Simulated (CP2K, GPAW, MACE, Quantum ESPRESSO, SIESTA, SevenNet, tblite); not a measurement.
## Amorphous SnO2 (72 atoms) in CP2K

Aim: run amorphous SnO2 (72 atoms) in CP2K and see how near its forces come to a plane-wave reference.

Main program and level: CP2K 2026.2; the method is named at each step.

## (1) The structure

The cell holds 72 atoms: 24 Sn and 48 O. Its edges and angles: a = 9.851 Å, b = 9.851 Å, c = 9.851 Å, α = 90.0°, β = 90.0°, γ = 90.0°. 72 atoms (24 Sn, 48 O) placed at random at 6.03 g/cm³, melted at 5000 K for 10 ps at fixed volume with the Morse and Coulomb pair potential with partial charges (Pedone, Malavasi, Menziani, Cormack and Segre, J. Phys. Chem. B 110, 11780 (2006)). Quenched from 5000 K to 300 K at 50 K/ps and fixed volume, held 10 ps at zero pressure, then minimised at fixed cell. Then every atom was moved at random, 0.02 Å r.m.s. a Cartesian component.

The yardstick, on the same geometry:

```
method                 : Kohn-Sham DFT, PBE, SSSP efficiency 1.3.0 pseudopotentials, plane waves (Quantum ESPRESSO 7.5); sssp-pbe-1.3.0-efficiency, cutoffs 60/480 Ry, Γ point
r.m.s. force component : 0.686 eV/Å
longest force          : 2.588 eV/Å
pressure               : 8.505 GPa
time                   : 5.6 min on 2 MPI ranks of Arm Neoverse V1, shared host
CPU time               : 11 min
```

## (2) PBE, DZVP-UZH, 600/50 Ry, diagonalisation

Method: Kohn-Sham DFT, PBE, GTH-PBE pseudopotentials, Gaussian and plane waves, DZVP-MOLOPT (UZH set), diagonalisation.

Input file input.inp:

```
&GLOBAL
  PROJECT cell
  RUN_TYPE ENERGY_FORCE
  PRINT_LEVEL LOW
&END GLOBAL
&FORCE_EVAL
  METHOD QS
  STRESS_TENSOR ANALYTICAL
  &DFT
    BASIS_SET_FILE_NAME BASIS_MOLOPT_UZH
    POTENTIAL_FILE_NAME POTENTIAL_UZH
    &MGRID
      CUTOFF 600
      REL_CUTOFF 50
      NGRIDS 5
    &END MGRID
    &QS
      EPS_DEFAULT 1.0E-12
    &END QS
    &SCF
      SCF_GUESS ATOMIC
      EPS_SCF 5.0E-06
      MAX_SCF 200
      ADDED_MOS 14
      &DIAGONALIZATION
        ALGORITHM STANDARD
      &END DIAGONALIZATION
      &SMEAR ON
        METHOD FERMI_DIRAC
        ELECTRONIC_TEMPERATURE [K] 580
      &END SMEAR
      &MIXING
        METHOD BROYDEN_MIXING
        ALPHA 0.3
        NBROYDEN 12
      &END MIXING
      &PRINT
        &RESTART OFF
        &END RESTART
      &END PRINT
    &END SCF
    &XC
      &XC_FUNCTIONAL PBE
      &END XC_FUNCTIONAL
    &END XC
    &PRINT
      &MULLIKEN ON
      &END MULLIKEN
      &HIRSHFELD ON
        SHAPE_FUNCTION DENSITY
      &END HIRSHFELD
      &MO ON
        EIGENVALUES T
        OCCUPATION_NUMBERS T
        MO_INDEX_RANGE 181 204
        &EACH
          QS_SCF 0
        &END EACH
        ADD_LAST NUMERIC
      &END MO
    &END PRINT
  &END DFT
  &SUBSYS
    &CELL
      A 9.85089 0.00000 0.00000
      B 0.00000 9.85089 0.00000
      C 0.00000 0.00000 9.85089
    &END CELL
    &COORD
      SCALED
      Sn 0.73259 0.67325 0.33158
      Sn 0.04863 0.22003 0.43277
      Sn 0.50783 0.17790 0.09886
      Sn 0.77306 0.46387 0.57745
      Sn 0.22183 0.69990 0.38967
      Sn 0.49325 0.72237 0.59755
      Sn 0.97942 0.20499 0.94457
      Sn 0.20718 0.46886 0.75049
      Sn 0.20774 0.03425 0.17557
      Sn 0.58124 0.99520 0.47577
      Sn 0.82896 0.02814 0.23825
      Sn 0.98042 0.72669 0.12158
      Sn 0.83415 0.54013 0.93790
      Sn 0.99120 0.69445 0.63893
      Sn 0.25552 0.80464 0.89303
      Sn 0.36881 0.29595 0.43957
      Sn 0.49872 0.85875 0.12731
      Sn 0.20580 0.98354 0.59947
      Sn 0.46783 0.54265 0.05903
      Sn 0.11795 0.42367 0.18037
      Sn 0.78801 0.92633 0.86995
      Sn 0.81299 0.13958 0.62248
      Sn 0.52413 0.38493 0.77588
      Sn 0.75397 0.37205 0.20353
      O 0.87478 0.54117 0.73942
      O 0.57542 0.96607 0.27597
      O 0.38134 0.01685 0.06696
      O 0.36187 0.37378 0.63644
      O 0.63928 0.92030 0.99705
      O 0.36208 0.19474 0.24542
      O 0.85533 0.74076 0.96285
      O 0.70051 0.17430 0.17445
      O 0.36596 0.47515 0.87806
      O 0.89312 0.83833 0.72276
      O 0.63179 0.52220 0.92562
      O 0.39860 0.91405 0.54757
      O 0.52691 0.19226 0.47289
      O 0.08847 0.32608 0.81840
      O 0.84332 0.34477 0.99911
      O 0.85177 0.82259 0.24914
      O 0.55838 0.38467 0.14332
      O 0.66357 0.99726 0.66869
      O 0.39474 0.74849 0.75818
      O 0.03999 0.06244 0.28960
      O 0.12669 0.85127 0.05540
      O 0.86392 0.63570 0.48739
      O 0.38316 0.63080 0.45944
      O 0.51489 0.24348 0.91358
      O 0.12863 0.81043 0.53052
      O 0.23757 0.15011 0.49813
      O 0.13347 0.22057 0.08723
      O 0.69380 0.31316 0.68656
      O 0.91007 0.03400 0.04815
      O 0.13477 0.67060 0.80352
      O 0.28029 0.86672 0.28556
      O 0.78126 0.06717 0.43350
[... 12 atom lines left out ...]
      O 0.62857 0.78852 0.47161
      O 0.90106 0.31442 0.53701
      O 0.38552 0.73193 0.02550
      O 0.18453 0.36348 0.36839
    &END COORD
    &KIND Sn
      BASIS_SET DZVP-MOLOPT-PBE-GTH-q4
      POTENTIAL GTH-PBE-q4
    &END KIND
    &KIND O
      BASIS_SET DZVP-MOLOPT-PBE-GTH-q6
      POTENTIAL GTH-PBE-q6
    &END KIND
  &END SUBSYS
  &PRINT
    &FORCES ON
    &END FORCES
    &STRESS_TENSOR ON
    &END STRESS_TENSOR
  &END PRINT
&END FORCE_EVAL
```

Command:

```sh
$ OMP_NUM_THREADS=1 mpirun -np 4 cp2k.psmp -i input.inp > output.txt
```

Numbers of over 12 decimals in the logs are rounded to 6 here.

The program printed:

```text
CP2K| version string:                                       CP2K version 2026.2
 CP2K| Input file name                                                 input.inp
 GLOBAL| Basis set file name                                    BASIS_MOLOPT_UZH
 GLOBAL| Potential file name                                       POTENTIAL_UZH
 GLOBAL| Run type                                                   ENERGY_FORCE
 GLOBAL| Total number of message passing processes                             4
 GLOBAL| Number of threads for this process                                    1
 TOTAL NUMBERS AND MAXIMUM NUMBERS
  Total number of            - Atomic kinds:                                   2
                             - Atoms:                                         72
                             - Shell sets:                                    72
                             - Shells:                                       360
                             - Primitive Cartesian functions:                336
                             - Cartesian basis functions:                   1008
                             - Spherical basis functions:                    936
  Maximum angular momentum of- Orbital basis functions:                        2
                             - Local part of the GTH pseudopotential:          2
                             - Non-local part of the GTH pseudopotential:      4
 SCF PARAMETERS         Density guess:                                    ATOMIC
                        max_scf:                                             200
                        eps_scf:                                        5.00E-06
                        added MOs                                        14    0
                        Mixing method:                            BROYDEN_MIXING
                                                charge density mixing in g-space
                        Smear method:                                FERMI_DIRAC
                        Electronic temperature [K]:                        580.0
                        Electronic temperature [a.u.]:                  1.84E-03
                        Accuracy threshold:                             1.00E-10
 Extrapolation method: initial_guess
 Number of electrons:                                                        384
 Number of occupied orbitals:                                                192
 Number of molecular orbitals:                                               206
 Number of orbital functions:                                                936
 Number of independent orbital functions:                                    936
 SCF WAVEFUNCTION OPTIMIZATION
  Step     Update method       Convergence         Total energy    Change
     1 NoMix/Diag. 0.30E+00     1.73797527      -855.3079234194 -8.55E+02
     2 Broy./Diag. 0.30E+00     0.22295605      -778.8926643024  7.64E+01
     3 Broy./Diag. 0.30E+00     0.13706552      -846.6271460387 -6.77E+01
     4 Broy./Diag. 0.30E+00     0.07210103      -855.4572820204 -8.83E+00
[...]
16 Broy./Diag. 0.30E+00     0.00000597      -852.9273218831  1.11E-04
    17 Broy./Diag. 0.30E+00     0.00000451      -852.9273127486  9.13E-06
  *** SCF run converged in    17 steps ***
  Electronic density on regular grids:       -384.0000000000        0.0000000000
  Core density on regular grids:              383.9999999994       -0.0000000006
  Total charge density on r-space grids:       -0.0000000005
  Total charge density g-space grids:          -0.0000000005
  Overlap energy of the core charge distribution:               5.7013e-06
  Self energy of the core charge distribution:              -2173.048637
  Core Hamiltonian energy:                                    613.588686
  Hartree energy:                                             903.008349
  Exchange-correlation energy:                               -196.472841
  Electronic entropic energy:                                  -0.00287426
  Fermi energy:                                                 0.153937
  Total energy:                                              -852.927313
  Total energy (extrapolated to T->0):                       -852.925876
 MO| EIGENVALUES AND OCCUPATION NUMBERS
 MO|
 MO|  Index      Eigenvalue [a.u.]        Eigenvalue [eV]             Occupation
 MO|    181               0.130767               3.558362               1.999993
 MO|    182               0.131566               3.580082               1.999990
 MO|    183               0.133258               3.626135               1.999974
[...]
MO|    203               0.299312               8.144699               0.000000
 MO|    204               0.302973               8.244302               0.000000
 MO| Sum:                                                             384.000000
 MO| E(Fermi):            0.153937 a.u.          4.188834 eV
 !-----------------------------------------------------------------------------!
                     Mulliken Population Analysis
 #  Atom  Element  Kind  Atomic population                           Net charge
       1     Sn       1          1.911107                              2.088893
       2     Sn       1          2.095530                              1.904470
       3     Sn       1          1.955228                              2.044772
[...]
71     O        2          7.068511                             -1.068511
      72     O        2          7.000870                             -1.000870
 # Total charge                            384.000000                 -0.000000
 !-----------------------------------------------------------------------------!
 !-----------------------------------------------------------------------------!
                           Hirshfeld Charges
  #Atom  Element  Kind  Ref Charge     Population                    Net charge
      1       Sn     1       4.000          3.356                         0.644
      2       Sn     1       4.000          3.375                         0.625
      3       Sn     1       4.000          3.334                         0.666
[...]
71       O      2       6.000          6.281                        -0.281
     72       O      2       6.000          6.283                        -0.283
  Total Charge                                                           -0.000
 !-----------------------------------------------------------------------------!
 ENERGY| Total FORCE_EVAL ( QS ) energy [hartree]           -852.927272
 FORCES| Atomic forces [hartree/bohr]
 FORCES|   Atom     x               y               z               |f|
 FORCES|      1 -1.88596369E-02 -1.06222614E-02  3.60088199E-03   2.19427595E-02
 FORCES|      2 -3.09692882E-03  3.35096194E-03 -7.38103343E-03   8.67753240E-03
 FORCES|      3 -6.87856024E-03  3.18528359E-02  2.52432467E-03   3.26847053E-02
[...]
FORCES|     71 -8.66982741E-04 -5.73294746E-03  1.82064329E-03   6.07725988E-03
 FORCES|     72 -2.03749779E-03  1.16706134E-02  9.80613286E-03   1.53790395E-02
 FORCES| Sum    -9.90266877E-03 -3.11104190E-03  6.22632421E-03
 FORCES| Total atomic force                                       1.21040714E-02
 STRESS| Analytical stress tensor [bar]
 STRESS|                        x                   y                   z
 STRESS|      x        1.11641514312E+05   2.66416197056E+03   3.26327181889E+03
 STRESS|      y        2.66416197056E+03   1.21293303313E+05  -6.66271413184E+03
 STRESS|      z        3.26327181889E+03  -6.66271413184E+03   1.31175845931E+05
 STRESS| 1/3 Trace                                             1.21370221185E+05
```

Banners, paths, timers and routine set-up lines are dropped from the logs unmarked, and long logs keep their key lines alone; longer cuts are marked.

Numbers from this run, and their distance from the reference:

```
r.m.s. force component                  : 0.7079 eV/Å
r.m.s. difference of force components   : 128.3 meV/Å
longest difference of force vectors     : 536.3 meV/Å
force difference over r.m.s. force      : 18.71 %
slope of forces against the reference's : 1.015
correlation of force components         : 0.9835
pressure                                : 12.14 GPa
pressure difference                     : 3.632 GPa
```

Length of the force difference by element (eV/Å):

```csv
element,atoms,mean,most
O,48,0.17,0.33
Sn,24,0.26,0.54
```

A closer look about Sn9, picked at random: 14 atoms, nearest first, numbered in the order of the input, with positions taken from that point.

```csv
atom,x,y,z,distance (Å),bonds,Hirshfeld charge (e),Fx,Fy,Fz (eV/Å)
Sn9,0.00,0.00,0.00,0.00,6,0.65,-0.18,-0.05,0.71
O44,-1.65,0.28,1.12,2.02,3,-0.31,-0.85,-0.31,1.16
O27,1.71,-0.17,-1.07,2.02,3,-0.28,-0.30,-0.85,-1.89
O55,0.71,-1.65,1.08,2.10,2,-0.35,0.77,0.83,-0.48
O51,-0.73,1.84,-0.87,2.16,3,-0.32,0.34,-0.14,-0.90
O30,1.52,1.58,0.69,2.30,3,-0.33,-0.45,-0.19,0.11
O45,-0.80,-1.80,-1.18,2.30,3,-0.32,0.58,1.46,-0.11
O53,-2.93,0.00,-1.26,3.19,3,-0.33,-0.29,-1.10,-0.35
Sn3,2.96,1.42,-0.76,3.36,5,0.67,-0.35,1.64,0.13
Sn17,2.87,-1.73,-0.48,3.38,5,0.61,0.22,-0.80,1.56
O50,0.29,1.14,3.18,3.39,3,-0.31,0.12,0.14,-0.31
Sn2,-1.57,1.83,2.53,3.50,6,0.62,-0.16,0.17,-0.38
Sn7,-2.25,1.68,-2.28,3.61,5,0.67,1.96,1.23,0.88
Sn15,0.47,-2.26,-2.78,3.62,5,0.65,-0.98,0.03,-1.04
```

Forces lie 19 % from the reference's.

The forces add up to 0.62 eV/Å instead of zero, usually a sign of too coarse a grid.

## (3) PBE, SZV-MOLOPT-SR, 600/50 Ry, diagonalisation

Method: Kohn-Sham DFT, PBE, GTH-PBE pseudopotentials, Gaussian and plane waves, SZV-MOLOPT-SR-GTH, diagonalisation.

Edit input.inp of step 2 so:

```diff
@@ -9,4 +9,4 @@
   &DFT
-    BASIS_SET_FILE_NAME BASIS_MOLOPT_UZH
-    POTENTIAL_FILE_NAME POTENTIAL_UZH
+    BASIS_SET_FILE_NAME BASIS_MOLOPT
+    POTENTIAL_FILE_NAME GTH_POTENTIALS
     &MGRID
@@ -69,7 +69,30 @@
     &COORD
-      SCALED
-[... 72 atom lines left out: the same atoms as in the first run ...]
+      Sn 7.21666 6.63211 3.26636
+      Sn 0.47905 2.16749 4.26317
+      Sn 5.00258 1.75247 0.97386
+      Sn 7.61533 4.56953 5.68840
+      Sn 2.18522 6.89464 3.83860
+      Sn 4.85895 7.11599 5.88640
+      Sn 9.64816 2.01933 9.30486
+      Sn 2.04091 4.61869 7.39299
+      Sn 2.04642 0.33739 1.72952
+      Sn 5.72573 9.80361 4.68676
+      Sn 8.16599 0.27720 2.34697
+      Sn 9.65801 7.15854 1.19767
+      Sn 8.21712 5.32076 9.23915
+      Sn 9.76420 6.84095 6.29403
+      Sn 2.51710 7.92642 8.79714
+      Sn 3.63311 2.91537 4.33016
+      Sn 4.91284 8.45945 1.25412
+      Sn 2.02731 9.68874 5.90531
+      Sn 4.60854 5.34559 0.58150
+      Sn 1.16191 4.17353 1.77681
+[... 48 atom lines left out ...]
+      O 6.19197 7.76762 4.64578
+      O 8.87624 3.09732 5.29003
+      O 3.79772 7.21016 0.25120
+      O 1.81778 3.58060 3.62897
     &END COORD
     &KIND Sn
-      BASIS_SET DZVP-MOLOPT-PBE-GTH-q4
+      BASIS_SET SZV-MOLOPT-SR-GTH-q4
       POTENTIAL GTH-PBE-q4
@@ -77,3 +100,3 @@
     &KIND O
-      BASIS_SET DZVP-MOLOPT-PBE-GTH-q6
+      BASIS_SET SZV-MOLOPT-SR-GTH-q6
       POTENTIAL GTH-PBE-q6
```

Command:

```sh
$ OMP_NUM_THREADS=2 cp2k.psmp -i input.inp > output.txt
```

The program printed:

```text
CP2K| version string:                                       CP2K version 2026.2
 CP2K| Input file name                                                 input.inp
 GLOBAL| Basis set file name                                        BASIS_MOLOPT
 GLOBAL| Potential file name                                      GTH_POTENTIALS
[... lines left out ...]
 Number of electrons:                                                        384
[... lines left out ...]
  Step     Update method    Convergence         Total energy    Change
[... lines left out ...]
  *** SCF run converged in    30 steps ***
[... lines left out ...]
  Fermi energy:                                                 0.198289
  Total energy:                                              -850.566636
  Total energy (extrapolated to T->0):                       -850.562580
[... lines left out ...]
 MO| E(Fermi):            0.198289 a.u.          5.395722 eV
[... lines left out ...]
 ENERGY| Total FORCE_EVAL ( QS ) energy [hartree]           -850.566595
[... lines left out ...]
 FORCES|      1 -2.12074556E-02 -5.73998143E-03  5.88129716E-03   2.27440809E-02
 FORCES|      2 -4.75520446E-03  9.28645891E-03 -1.57476486E-02   1.88901753E-02
 FORCES|      3  8.56866746E-04  2.64013965E-02 -4.28308587E-04   2.64187700E-02
[...]
FORCES|     71 -3.09922550E-03 -1.44715989E-02 -3.34671352E-04   1.48035258E-02
 FORCES|     72 -3.32028931E-03  1.55591439E-02  8.48509574E-03   1.80307551E-02
 FORCES| Sum    -1.27235381E-02 -4.81791651E-03  6.11160163E-03
 FORCES| Total atomic force                                       1.49148388E-02
 STRESS| Analytical stress tensor [bar]
 STRESS|                        x                   y                   z
 STRESS|      x        2.18376844982E+05   1.32745573673E+02   3.47664690129E+03
 STRESS|      y        1.32745573673E+02   2.20914002541E+05  -1.31553808151E+04
 STRESS|      z        3.47664690129E+03  -1.31553808151E+04   2.32349825632E+05
 STRESS| 1/3 Trace                                             2.23880224385E+05
```

Against the reference:

| Quantity | Value |
| --- | --- |
| r.m.s. force component | 0.8222 eV/Å |
| r.m.s. difference of force components | 325.6 meV/Å |
| longest difference of force vectors | 1489 meV/Å |
| force difference over r.m.s. force | 47.46 % |
| slope of forces against the reference's | 1.106 |
| correlation of force components | 0.9225 |
| pressure | 22.39 GPa |
| pressure difference | 13.88 GPa |

This is a coarse setting, run to see what it loses.

Against the first run (19 %), the force difference from the reference is 47 % (30 SCF steps against 17), with 288 basis functions against 936; this set comes with other potentials too, so the change isn't the basis's alone.

The forces add up to 0.77 eV/Å instead of zero, usually a sign of too coarse a grid.

## (4) Side by side

Differences are against the plane-wave reference, forces as r.m.s. over components; share is that over the reference's r.m.s. force, slope the least-squares factor from reference forces to these. Total energies of different programs have different zeros and aren't compared.

```csv
run,"Δ force, r.m.s. (meV/Å)",share (%),slope,Δ pressure (GPa),cores,CPU time,memory (GiB)
reference,-,-,-,-,2,11 min,3.0
"CP2K PBE, DZVP-UZH, 600/50 Ry, diagonalisation",128,18.7,1.015,3.63,4,-,-
"CP2K PBE, SZV-MOLOPT-SR, 600/50 Ry, diagonalisation (coarse)",326,47.5,1.106,13.9,2,-,-
```

Rows marked coarse were listed beforehand as settings not expected to be converged; some can still land near the reference.

CPU time is summed over cores on a shared host, where runs went side by side, so it is rough. Memory under MPI is the largest rank's times the ranks.

## (5) Summary of results

* nearest in forces: CP2K PBE, DZVP-UZH, 600/50 Ry, diagonalisation, 19 %

The PBE run in local orbitals, coarse settings apart, differs by 19 % (CP2K PBE, DZVP-UZH, 600/50 Ry, diagonalisation); basis, grid and potentials can all enter. Runs with settings chosen to be coarse differ by 47 % (CP2K PBE, SZV-MOLOPT-SR, 600/50 Ry, diagonalisation), their programs' other errors included. Of the electronic-structure runs, CP2K PBE, DZVP-UZH, 600/50 Ry, diagonalisation comes nearest, at 19 %; its pressure misses by +3.6 GPa. In pressure, CP2K PBE, SZV-MOLOPT-SR, 600/50 Ry, diagonalisation misses by +13.9 GPa, at the same functional. The potentials hold different valence shells: 624 electrons in the reference, 384 in CP2K with SZV-MOLOPT-SR; this bears on differences. The reference's pressure holds the uncorrected Pulay stress of its 60 Ry basis, so small pressure differences, and their order, may be the reference's own error. The quench rate of 50 K/ps is many orders above laboratory rates, so the cell is likely richer in defects and strain than a real sample. The network of bonds at the start is that of the classical potential that made the cell, and needn't be the one that DFT or experiment would give. The electronic-structure runs sample only Γ, in a cell whose shortest periodic width is 10 Å.

[Also dropped from logs without a mark: logging warnings of Python, and SIESTA's first energy breakdown and zero terms.]

[Logs are printed without paths, hosts, clocks, repeated set-up lines and the standing remarks that a program may print on its own settings, such as how far it seeks lower states.]

[Hosts, paths, dates, database ids (printed as entryN), source tags and the programs' standing remarks are cut or masked in the printed files.]
